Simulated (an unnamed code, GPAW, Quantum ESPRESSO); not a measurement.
# Bands by layer and vacuum level of monolayer GeS2

How far below the vacuum do the levels of monolayer GeS2 lie, and where along the normal do they sit?

Method: DFT, LDA, plane-wave PAW, default files, scalar-relativistic, in the first sound run; inputs show where later runs differ, in the unnamed code, Quantum ESPRESSO 7.5 and GPAW 26.7.0.

## (1) The starting structure

It takes space group P4_2/nmc (No. 137, tetragonal). The conventional cell has a = 3.487 Å, b = 3.487 Å, c = 11.380 Å, α = 90.00°, β = 90.00°, γ = 90.00°. Ge has 4 S at 2.24 Å nearest. Nearest to S lie 2 Ge at 2.24 Å. Farther neighbours and most contacts between anions are not listed.

## (2) The crystal that the slab is cut from

The crystal itself, as given and without relaxation, is the reference for what the surface changes.

Contents of input.yaml:

```yaml
crystal:
  lattice:
    - [3.48734955, 0.0, 0.0]
    - [0.0, 3.48734955, 0.0]
    - [0.0, 0.0, 11.38042621]
  atoms:
    - { symbol: Ge, position: [0.5, 0.5, 0.0] }
    - { symbol: Ge, position: [0.0, 0.0, 0.5] }
    - { symbol: S, position: [0.5, 0.0, 0.12345634] }
    - { symbol: S, position: [0.5, 0.0, 0.62345634] }
    - { symbol: S, position: [0.0, 0.5, 0.37654366] }
    - { symbol: S, position: [0.0, 0.5, 0.87654366] }
kpoints:
  mp_grid: { grid: [8, 8, 4] }
scf:
  occupations: { method: fermi_dirac, width: 0.02 }
  n_extra_bands: 12
hamiltonian:
  xc: lda
  pseudopotentials: { kind: paw }
output:
  forces: true
  stress: true
  efg: { contact_densities: true }
  dos:
    projected: true
    de: 0.05
    e_range: [-30, 12]
    nscf_kmesh: { grid: [12, 12, 4] }
```

Command:

```bash
$ dft run input.yaml --threads 4 --pin off --max-ram 12288MiB --backend cpu --events-out ev --progress --plain --runs-dir out
```

Numbers of over 12 decimals in the logs are rounded to 6 here.

Log:

```text
scf.n_extra_bands = 12 over 26 filled bands (N_el = 52.0): the run solves 38 bands
Engine: dft, x86_64-unknown-linux-gnu
Pseudopotentials: kind: paw
Pseudopotential: Ge, paw, valence charge 14, recommended cutoff 420 eV (normal), Ge.paw
Pseudopotential: S, paw, valence charge 6, recommended cutoff 420 eV (normal), S.paw
Functional definition: SPW92
  exchange = slater_x
  correlation = pw_c
Crystal: 6 atoms, lattice volume = 138.404 Å³
Basis set: ecut = 420 eV, 2667 PW (Γ)
Bands: 38, of which v1, the nominal top of the filled ones, is band 26 counted from 1 (25 counted from 0)
Symmetry: 16 space group operations
Space group: P42/nmc (ITA 137), of the structure as read, at distance tolerance 5.2e-5 Å
k-points: 45 of 256
Non-local potential: Ge, projectors of the file, l = 0: 2, l = 1: 2, l = 2: 3, l = 3: 1
Non-local potential: S, projectors of the file, l = 0: 2, l = 1: 2, l = 2: 2
PAW form: soft (Blöchl's): semilocal exchange-correlation on the pseudo side does not see the compensation charge
PAW frozen core: Ge, regenerated for the run's functional, and the local potential with it (the file was generated under x = pbe(κ = 0.804, μ = 0.219515), c = pbe(β = 0.066725))
PAW frozen core: S, regenerated for the run's functional, and the local potential with it (the file was generated under x = pbe(κ = 0.804, μ = 0.219515), c = pbe(β = 0.066725))
PAW one-centre angular grid: Ge, 590 points (default); XC on 64 Gauss nodes
PAW one-centre angular grid: S, 110 points (default); XC on 64 Gauss nodes
Initial density: superposition of atomic densities (neutral atoms: chi_scale 0, normalization atom), corrected by the library's trained network
Initial wavefunctions: pseudopotential atomic-orbital guess
Functional: x = slater, c = lda
SCF iter   1: F=—  HF=-11911.154419 eV  |F-HF|=—  |Δ(HF+E_count)|=         —  Δρ=5.94e-3  dr2=5.77e-2  ethr=1.77e-3  ⟨swp⟩=6.1  Hψ=7819  notcnv=0  defer=16
preconditioner: auto → Resta (q_TF=auto, 2.318 Å⁻¹)  ε∞=3.5  [insulator: Δε(μ)=0.827 eV  Ē_g=11.203 eV  σ=0.020 eV  W_gap=1.00  n_scr=28 (ndim 8)  ℏωp=17.9 eV  f_vac=0.026  D(μ)=0.00/eV (n_scr^D=0)  ε∞_Penn≈3.5]
SCF iter   2: F=—  HF=-11911.138059 eV  |F-HF|=—  |Δ(HF+E_count)|=   1.64e-2  Δρ=2.88e-3  dr2=8.12e-3  ethr=1.11e-4  ⟨swp⟩=2.1  Hψ=2367  notcnv=0  defer=245
SCF iter   3: F=—  HF=-11911.135853 eV  |F-HF|=—  |Δ(HF+E_count)|=   2.21e-3  Δρ=7.81e-4  dr2=7.87e-4  ethr=1.56e-5  ⟨swp⟩=2.2  Hψ=2009  notcnv=0  defer=247
SCF iter   4: F=—  HF=-11911.135586 eV  |F-HF|=—  |Δ(HF+E_count)|=   2.67e-4  Δρ=2.67e-4  dr2=1.19e-4  ethr=1.51e-6  ⟨swp⟩=2.0  Hψ=2451  notcnv=0  defer=247
SCF iter   5: F=—  HF=-11911.135575 eV  |F-HF|=—  |Δ(HF+E_count)|=   1.13e-5  Δρ=6.86e-5  dr2=9.11e-6  ethr=2.29e-7  ⟨swp⟩=2.5  Hψ=2669  notcnv=0  defer=247
SCF iter   6: F=—  HF=-11911.135577 eV  |F-HF|=—  |Δ(HF+E_count)|=   1.78e-6  Δρ=1.40e-5  dr2=2.92e-7  ethr=1.75e-8  ⟨swp⟩=2.0  Hψ=2494  notcnv=0  defer=247
SCF iter   7: F=-11911.135577 eV  HF=-11911.135577 eV  |F-HF|=6.00e-9  |Δ(HF+E_count)|=   2.72e-8  Δρ=2.74e-6  dr2=9.34e-9  ethr=1.92e-10  ⟨swp⟩=9.6  Hψ=7660  notcnv=0
SCF 1 converged in 7 iterations: F = -11911.135577 eV  dr2 = 9.34e-9
  greatest PAW one-centre occupation: 0.999 electrons in one spin orbital (limit 2), on the Ge atom at site 1 (counted from 0), in its partial waves of l = 2
NSCF: frozen V_eff on 84 k-points
SCF converged after 7 iterations
Free energy (F): -11911.135577 eV
Harris-Foulkes:  -11911.135577 eV  (|F-HF|=6.00e-9)
Internal energy: -11911.135577 eV  (E = F + TS)
E sigma→0 (E₀):  -11911.135577 eV
Fermi energy:    5.454510 eV
--- Per-component energies (eV) ---
  E_band       = -435.144420
  E_kinetic    = 648.427493
  E_local      = -6646.651669  (includes V_loc(G=0)·N_el)
  E_nonlocal   = 966.490841
  E_hartree    = 2868.563770
  E_xc         = -532.440319
  E_vxc        = -477.495741  (∫ρ·V_xc dr)
  E_paw        = -6162.059484  (= ΣΔE_a)
  E_vpaw       = -663.039974  (= ΣTr[D̂ρ^β])
  E_aug_tail   = 0.000480  (compensation charges beyond the density's cutoff)
  E_ewald      = -3057.896131
  E_core_change = 4.429443  (= ΣΔE_core)
  E_smearing   = -0.000000  (= −TS)
  E_closure    = 0.000000  (closes the sum)
  Σ components = -11911.135577   (vs F -11911.135577, Δ=0.00e0)
--- Forces (eV/Å), atoms counted from 1 ---
  atom   1  Ge     0.00000000     0.00000000    -0.00000000
  atom   2  Ge     0.00000000     0.00000000     0.00000000
  atom   3  S      0.00000000     0.00000000     0.03480460
  atom   4  S      0.00000000     0.00000000     0.03480460
  atom   5  S      0.00000000     0.00000000    -0.03480460
  atom   6  S      0.00000000     0.00000000    -0.03480460
  max |Σ_I F_I| component: 6.94e-17 eV/Å
--- Stress (GPa, compression-positive) ---
       -2.245690       0.000000       0.000000
        0.000000      -2.245690       0.000000
        0.000000       0.000000      -1.337486
  P = ⅓ Tr σ = -1.9430 GPa (-19.430 kbar)
--- PAW observables at the nuclei: V_zz in 10²¹ V/m², potentials from the cell's mean, atoms counted from 1 ---
  atom   1  Ge V_zz =    +0.702698   η = 0.0000   by run symmetry: allowed
            electrostatic potential = -4317.229487 V   contact ρ = 209198.423005 e/Å³
  atom   2  Ge V_zz =    +0.702698   η = 0.0000   by run symmetry: allowed
            electrostatic potential = -4317.229487 V   contact ρ = 209198.423005 e/Å³
  atom   3  S  V_zz =   -20.719884   η = 0.4758   by run symmetry: allowed
            electrostatic potential = -1631.466418 V   contact ρ = 19608.000580 e/Å³
  atom   4  S  V_zz =   -20.719884   η = 0.4758   by run symmetry: allowed
            electrostatic potential = -1631.466418 V   contact ρ = 19608.000580 e/Å³
  atom   5  S  V_zz =   -20.719884   η = 0.4758   by run symmetry: allowed
            electrostatic potential = -1631.466418 V   contact ρ = 19608.000580 e/Å³
  atom   6  S  V_zz =   -20.719884   η = 0.4758   by run symmetry: allowed
            electrostatic potential = -1631.466418 V   contact ρ = 19608.000580 e/Å³
--- Band table (eV; the first three rows and the last of 45) ---
  k-point 0: bands = [... 22 lower, 4.3977, 4.3977, 4.7192, 4.7192, 5.8694, 6.6548, 6.8684, 6.9269, ... 8 higher]
  k-point 1: bands = [... 22 lower, 4.4237, 4.4237, 4.6920, 4.6920, 6.0939, 6.6908, 6.7722, 6.8828, ... 8 higher]
  k-point 2: bands = [... 22 lower, 4.4563, 4.4563, 4.6582, 4.6582, 6.4886, 6.4886, 6.7827, 6.7827, ... 8 higher]
  k-point 44: bands = [... 22 lower, 1.9877, 1.9877, 3.1163, 3.1163, 6.8957, 6.8957, 8.0357, 8.0357, ... 8 higher]
```

Run time: 7.3 s. Hardware: 4 threads of Intel Xeon Platinum 8375C at 2.90GHz (Ice Lake), shared host; peak memory 0.68 GiB.

In the SCF lines HF is the Harris–Foulkes energy and dr2 the Hartree energy of the density residual, in eV; the loop may stop once dr2 is under the threshold and the program's other checks hold. Hψ counts applications of the Hamiltonian.

This step gave:

* free energy: -11911.1356 eV
* Fermi energy: 5.455 eV
* symmetry operations: 16
* pressure: -1.943 GPa
* gap on the k-mesh: 0.8979 eV
* zero of energy: valence-band maximum
* share of occupied states in no projected shell: 0.0056 of the occupied states in the window

Simulated valence spectra by photon energy, shown to 13 eV, since a deeper line would dwarf them at some energies; the 100 % can be that line's tail at the edge; this run's widths, added to any smearing of the DOS itself: Gaussian 0.2 eV, Lorentzian 0.1 eV plus 0.05 an eV of depth. The intensity by binding energy, zero at the valence-band maximum; values in % of the maximum within 13 eV:

| binding energy (eV) | 21.2 eV | 60 eV | 1486.7 eV | 5950 eV |
| --- | --- | --- | --- | --- |
| -1 | 1.52 | 2.05 | 1.30 | 0.584 |
| 0 | 25.8 | 27.8 | 11.2 | 3.68 |
| 1 | 61.6 | 66.1 | 26.6 | 9.10 |
| 2 | 81.3 | 87.2 | 37.6 | 14.9 |
| 3 | 90.0 | 90.8 | 49.3 | 25.0 |
| 4 | 66.5 | 66.1 | 42.3 | 24.8 |
| 5 | 43.8 | 40.8 | 28.2 | 16.8 |
| 6 | 7.02 | 11.5 | 11.2 | 10.7 |
| 7 | 9.66 | 19.4 | 21.6 | 24.2 |
| 8 | 13.8 | 26.1 | 30.8 | 36.0 |
| 9 | 6.02 | 13.3 | 16.3 | 19.6 |
| 10 | 1.28 | 5.45 | 6.89 | 6.65 |
| 11 | 0.563 | 8.12 | 11.0 | 10.3 |
| 12 | - | 43.7 | 61.9 | 61.4 |

Maxima picked by a test of local sharpness, so broad peaks and shoulders can be missing; peaks within 0.45 eV of a curve's cut are left out. Valence peaks, by row:

| photon energy (eV) | binding energy (eV) | height (% of the maximum within 13 eV) | main shell | its share (%) |
| --- | --- | --- | --- | --- |
| 21.2 | 8.213 | 14.94 | S 3p | 83.13 |
| 21.2 | 4.763 | 53.22 | S 3p | 75.88 |
| 21.2 | 3.763 | 75.46 | S 3p | 80.86 |
| 21.2 | 3.213 | 100 | S 3p | 84.85 |
| 21.2 | 1.863 | 84.39 | S 3p | 97.47 |
| 21.2 | 0.5134 | 72.4 | S 3p | 98.75 |
| 60 | 25.21 | 513.8 | Ge 3d | 99.9 |
| 60 | 12.41 | 70.1 | S 3s | 90.63 |
| 60 | 8.213 | 28.05 | S 3p | 47.1 |
| 60 | 4.713 | 51.59 | S 3p | 83.25 |
| 60 | 3.763 | 75.03 | S 3p | 86.29 |
| 60 | 3.213 | 100 | S 3p | 90.02 |
| 60 | 1.863 | 90.69 | S 3p | 96.22 |
| 60 | 0.5134 | 77.08 | S 3p | 98.42 |
| 1487 | 25.21 | 579.4 | Ge 3d | 99.91 |
| 1487 | 12.41 | 100 | S 3s | 85.99 |
| 1487 | 8.213 | 33.25 | Ge 4s | 42.65 |
| 1487 | 4.713 | 35.27 | S 3p | 45.49 |
| 1487 | 3.813 | 46.82 | S 3p | 51.44 |
| 1487 | 3.213 | 56.05 | S 3p | 60 |
| 1487 | 1.913 | 38.56 | S 3p | 84.1 |
| 1487 | 0.5134 | 30.45 | S 3p | 93.08 |
| 5950 | 25.21 | 94.55 | Ge 3d | 99.5 |
| 5950 | 13.56 | 57.67 | S 3s | 66.19 |
| 5950 | 12.41 | 100 | S 3s | 88.54 |
| 5950 | 8.213 | 39.27 | Ge 4s | 63.06 |
| 5950 | 4.713 | 21.53 | Ge 4p | 35.97 |
| 5950 | 3.813 | 26.96 | S 3s | 33.88 |
| 5950 | 3.213 | 29.37 | S 3p | 33.85 |
| 5950 | 1.963 | 15.05 | S 3p | 62.83 |
| 5950 | 0.5634 | 9.919 | S 3p | 84.18 |

Recipe: projected DOS times atomic cross section and asymmetry factor (unpolarised light, 54.7° from the beam), occupied states only, Fermi edge at 77 K, a Lorentzian width of 0.1 eV growing by 0.05 eV per eV of binding energy, and a resolution of 0.2 eV. Curves are cut 10 eV under the photon energy, above any shell that the free atom's threshold puts out of reach, or at the lower edge of the window: 11.2 eV at 21.2 eV, 26.8 eV at 60 eV, 26.8 eV at 1486.7 eV and 26.8 eV at 5950 eV. Matrix elements of the solid and inelastic losses aren't modelled, nor non-dipole terms, which matter above 3 keV.

How the area divides among the shells (%):

| shell | 21.2 eV | 60 eV | 1486.7 eV | 5950 eV |
| --- | --- | --- | --- | --- |
| Ge 4s | 0.0 | 1.4 | 3.6 | 17.3 |
| Ge 4p | 10.9 | 0.7 | 3.1 | 6.2 |
| Ge 3d | 0.0 | 64.1 | 71.3 | 31.8 |
| S 3s | 0.0 | 9.9 | 13.2 | 37.5 |
| S 3p | 89.1 | 23.9 | 8.8 | 7.2 |

(Part 1 of 8 ends here.)

[Logs are printed without paths, hosts, clocks, repeated set-up lines and the standing remarks that a program may print on its own settings, such as how far it seeks lower states.]

[Hosts, paths, dates, database ids (printed as entryN), source tags and the programs' standing remarks are cut or masked in the printed files.]

[Maps of the electrostatic potential energy from the unnamed code leave out the sawtooth potential of an applied field or a dipole correction, so their vacuum need not be flat; work functions include it.]
